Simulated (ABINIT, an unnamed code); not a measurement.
# Quasiparticle gap of NaH (Fm-3m) in ABINIT, part 3 of 3

Wanted: ground state, empty states, screening and self-energy for NaH (Fm-3m).

ABINIT 10.8.3.22 (patched build); PBE and many-body steps on it, plane waves. Known limits of the many-body steps: not at the basis limit; coarse k mesh.

So far. Step 4 (Empty states on the mesh, 4×4×4 mesh, 33 bands): On this mesh the gap is 3.829 eV. Step 5 (Screening, 4×4×4 mesh, 29 bands, screening to 119.7 eV): Local fields lower ε∞ by 10 %. On a Γ-centred mesh this coarse the value itself is usually too large, while a short band sum pulls it down.

## (6) Self-energy, 4×4×4 mesh, 29 bands, screening to 119.7 eV

The self-energy is evaluated for the states that the input lists, and the levels follow from it, in one-shot runs by the linearised quasiparticle equation.

This step: G0W0 on PBE, plane waves, norm-conserving pseudopotentials.

The input, run.abi:

```
acell 3*1.0 Angstrom
rprim 
  -0.000000000000 2.386421665200 2.386421665200
  2.386421665200 -0.000000000000 2.386421665200
  2.386421665200 2.386421665200 -0.000000000000
ntypat 2
znucl 11 1
natom 2
typat 1 2
xred 
  0.000000000000 0.000000000000 0.000000000000
  0.500000000000 0.500000000000 0.500000000000
pp_dirpath "pseudos"
pseudos "Na.upf, H.upf"
ecut 38
ngkpt 4 4 4
nshiftk 1
shiftk 0 0 0
kptopt 1
chksymbreak 0
istwfk *1
occopt 1
irdwfk 1
optdriver 4
nband 29
gwcalctyp 0
ecutsigx 38
symsigma 1
nkptgw 3
kptgw 
  -0.2500000000 0.5000000000 0.2500000000
  0.5000000000 0.0000000000 0.0000000000
  0.0000000000 0.0000000000 0.0000000000
bdgw 
  4 7
  3 7
  2 9
ecuteps 4.4
irdscr 1
ppmodel 1
indata_prefix "in"
outdata_prefix "out"
tmpdata_prefix "tmp"
```

Launch:

```sh
$ abinit run.abi > log
```

Numbers of over 12 decimals in the logs are rounded to 6 here.

Log:

```text
.Version 10.8.3.22 of ABINIT. v10.8.2 released Aug 2026.

 Symmetries : space group Fm -3 m (#225); Bravais cF (face-center cubic)
[... echo of the input left out ...]
== DATASET  1 ==================================================================
-   mpi_nproc: 1, omp_nthreads: -1 (-1 if OMP is not activated)

--- !DatasetInfo
iteration_state: {dtset: 1, }
dimensions: {natom: 2, nkpt: 8, mband: 29, nsppol: 1, nspinor: 1, nspden: 1, mpw: 2085, }
cutoff_energies: {ecut:  38.0, pawecutdg:  -1.0, }
electrons: {nelect:   1.00000000E+01, charge:   0.00000000E+00, occopt:   1.00000000E+00, tsmear:   1.00000000E-02, }

 SIGMA: Calculation of the GW corrections

 Based on a program developped by R.W. Godby, V. Olevano, G. Onida, and L. Reining.
 Incorporated in ABINIT by V. Olevano, G.-M. Rignanese, and M. Torrent.
.Using double precision arithmetic ; gwpc =  8

[... cell and pseudopotentials left out ...]
--------------------------------------------------------------------------------

 ==== K-mesh for the wavefunctions ====
 Number of points in the irreducible wedge :     8
[... list of points left out ...]
 Together with 48 symmetry operations and time-reversal symmetry
 yields    64 points in the full Brillouin Zone.

 ==== Q-mesh for screening function ====
 Number of points in the irreducible wedge :     8
[... list of points left out ...]
 Together with 48 symmetry operations and time-reversal symmetry
 yields    64 points in the full Brillouin Zone.

 vcoul_init : cutoff-mode = AUXILIARY_FUNCTION
 q-points for optical limit:   1
     1)      0.000010    0.000020    0.000030
 setmesh: FFT mesh size selected  =    36x   36x   36
          total number of points  =        46656

 Number of electrons calculated from density =   10.0000; Expected =   10.0000
 average of density, n =  0.054517
 r_s =    1.6360
 omega_plasma =   22.5228 [eV]

 === KS Band Gaps ===
  >>>> For spin  1
   Minimum direct gap =   4.7080 [eV], located at k-point      :   0.5000  0.0000  0.0000
   Fundamental gap    =   3.8291 [eV], Top of valence bands at :  -0.2500  0.5000  0.2500
                                       Bottom of conduction at :   0.5000  0.0000  0.0000
 SIGMA fundamental parameters:
 PLASMON POLE MODEL  1
 number of plane-waves for SigmaX                 2085
 number of plane-waves for SigmaC and W             65
 number of plane-waves for wavefunctions          2085
 number of bands                                    29
 number of independent spin polarizations            1
 number of spinorial components                      1
 number of k-points in IBZ                           8
 number of q-points in IBZ                           8
 number of symmetry operations                      48
 number of k-points in BZ                           64
 number of q-points in BZ                           64
 number of frequencies for dSigma/dE                 9
 frequency step for dSigma/dE [eV]                0.25
 number of omega for Sigma on real axis              0
 max omega for Sigma on real axis  [eV]           0.00
 zcut for avoiding poles [eV]                     0.10

 EPSILON^-1 parameters (SCR file):
 dimension of the eps^-1 matrix on file             65
 dimension of the eps^-1 matrix used                65
 number of plane-waves for wavefunctions          2085
 number of bands                                    29
 number of q-points in IBZ                           8
 number of frequencies                               2
 number of real frequencies                          1
 number of imag frequencies                          1

 matrix elements of self-energy operator (all in [eV])

 Perturbative Calculation

--- !SelfEnergy_ee
iteration_state: {dtset: 1, }
kpoint     : [  -0.250,    0.500,    0.250, ]
spin       : 1
KS_gap     :    6.132
QP_gap     :    8.353
Delta_QP_KS:    2.221
data: !SigmaeeData |
     Band     E0 <VxcDFT>   SigX SigC(E0)      Z dSigC/dE  Sig(E)    E-E0       E
        4 -22.617 -29.035 -40.946   5.305   0.799  -0.251 -34.314  -5.279 -27.896
        5  -0.504 -10.693 -14.267   1.848   0.772  -0.296 -12.025  -1.331  -1.835
        6   5.628  -7.523  -3.223  -3.215   0.819  -0.220  -6.633   0.889   6.518
        7   5.628  -7.523  -3.223  -3.215   0.819  -0.220  -6.633   0.889   6.518

--- !SelfEnergy_ee
iteration_state: {dtset: 1, }
kpoint     : [   0.500,    0.000,    0.000, ]
spin       : 1
KS_gap     :    4.708
QP_gap     :    6.937
Delta_QP_KS:    2.229
data: !SigmaeeData |
     Band     E0 <VxcDFT>   SigX SigC(E0)      Z dSigC/dE  Sig(E)    E-E0       E
        3 -22.592 -29.105 -41.016   5.310   0.807  -0.239 -34.433  -5.328 -27.920
        4 -22.592 -29.105 -41.016   5.310   0.807  -0.239 -34.433  -5.328 -27.920
        5  -1.383 -10.422 -14.338   2.046   0.766  -0.305 -11.855  -1.434  -2.817
        6   3.325  -7.310  -3.428  -2.924   0.830  -0.206  -6.515   0.795   4.120
        7  10.536  -8.696  -3.348  -4.103   0.770  -0.298  -7.737   0.959  11.495

--- !SelfEnergy_ee
iteration_state: {dtset: 1, }
kpoint     : [   0.000,    0.000,    0.000, ]
spin       : 1
KS_gap     :   14.468
QP_gap     :   17.439
Delta_QP_KS:    2.971
data: !SigmaeeData |
     Band     E0 <VxcDFT>   SigX SigC(E0)      Z dSigC/dE  Sig(E)    E-E0       E
        2 -22.579 -29.135 -41.051   5.340   0.825  -0.212 -34.560  -5.425 -28.004
        3 -22.579 -29.135 -41.051   5.340   0.825  -0.212 -34.560  -5.425 -28.004
        4 -22.579 -29.135 -41.051   5.340   0.825  -0.212 -34.560  -5.425 -28.004
        5  -4.222  -8.941 -13.920   2.730   0.731  -0.369 -10.584  -1.644  -5.865
        6  10.246 -10.810  -5.034  -4.009   0.751  -0.332  -9.483   1.328  11.574
        7  15.444  -6.474  -1.257  -4.512   0.729  -0.373  -5.961   0.513  15.957
        8  15.444  -6.474  -1.257  -4.512   0.729  -0.373  -5.961   0.513  15.957
        9  15.444  -6.474  -1.257  -4.512   0.729  -0.373  -5.961   0.513  15.957

== END DATASET(S) ==============================================================
================================================================================

 -outvars: echo values of variables after computation  --------
           etotal      0.0000000000E+00
            nband          29
             nkpt           8
          spgroup         225
 [... the other variables as echoed above ...]

 Calculation completed.
```

Numbers from this step:

```yaml
g0w0_gap_on_the_points_computed: 5.955 eV
starting_gap_on_the_mesh: 3.829 eV
k_of_the_valence_top: -0.25, 0.5, 0.25
k_of_the_conduction_bottom: 0.5, 0, 0
z_at_the_valence_top: 0.772
z_at_the_conduction_bottom: 0.83
least_direct_g0w0_gap_on_the_computed_points: 6.937 eV
```

The gap on the mesh goes from 3.83 eV to 5.96 eV, a correction of +2.13 eV.

Limits: finite bands, cutoff and mesh; coarse k mesh. v1 is the top filled band, c1 the lowest empty one. Levels before and after the correction, in eV, zero at the valence-band top of each column:

```
           conduction bottom  valence top
Kohn-Sham               3.83         0.00
     G0W0               5.96         0.00
```

```
                            level  energy (eV)
Kohn-Sham     (-0.25 0.5 0.25) v2      -22.113
Kohn-Sham     (-0.25 0.5 0.25) v1        0.000
Kohn-Sham  (-0.25 0.5 0.25) c1-c2        6.132
Kohn-Sham         (0.5 0 0) v3-v2      -22.087
Kohn-Sham            (0.5 0 0) v1       -0.879
Kohn-Sham            (0.5 0 0) c1        3.829
Kohn-Sham            (0.5 0 0) c2       11.040
     G0W0     (-0.25 0.5 0.25) v2      -26.061
     G0W0     (-0.25 0.5 0.25) v1        0.000
     G0W0  (-0.25 0.5 0.25) c1-c2        8.353
     G0W0         (0.5 0 0) v3-v2      -26.085
     G0W0            (0.5 0 0) v1       -0.982
     G0W0            (0.5 0 0) c1        5.955
     G0W0            (0.5 0 0) c2       13.330
```

## (8) Summary of results

```json
{"PBE gap": "3.83 eV, indirect", "G0W0 gap on the mesh": "5.96 eV", "GW settings": "4×4×4 mesh, 29 bands, screening to 119.7 eV, Godby-Needs plasmon pole", "known limits": "not at the basis limit; coarse k mesh"}
```

What this shows: G0W0 moves the gap on the mesh from 3.83 eV to 5.96 eV (+2.13 eV), with Z of 0.77 and 0.83 at the edges. Local fields lower the RPA ε∞ on this mesh from 3.19 to 2.88; a Γ-centred mesh this coarse tends to raise both, most where the direct gap is narrow, while a short band sum lowers them. Only 3 of the mesh's irreducible points were corrected, so a valley elsewhere could overtake. Bands and cutoff are finite, so the gap is not at the basis limit. The miss can reach some tenths of an eV and take either sign; the mesh is an error of its own. In the G0W0 run levels were corrected at 3 k points alone, so a gap called «on the mesh» is the least over those, and an edge elsewhere would be missed. The 4×4×4 mesh is coarse for this cell, which bears on the long-range parts of exchange and screening.

[Paths, hosts, dates, memory and timing lines, banners, echoed tables and standing remarks are left out of the program output.]

[Logs are printed without paths, hosts, clocks, repeated set-up lines and the standing remarks that a program may print on its own settings, such as how far it seeks lower states.]

[Runs of the session that timed out or met a known fault of the program may be left out.]

[Hosts, paths, dates, database ids (printed as entryN), source tags and the programs' standing remarks are cut or masked in the printed files.]

[G0W0 gaps are taken among the corrected bands and points alone; a level outside them can change the order at an edge.]

[Where the unnamed code stands beside ABINIT at settings called matched, ABINIT's density can come from a denser mesh and the files from another edition; pairs whose starting gaps differed by over 0.03 eV were left out, so agreement reads better than it is.]
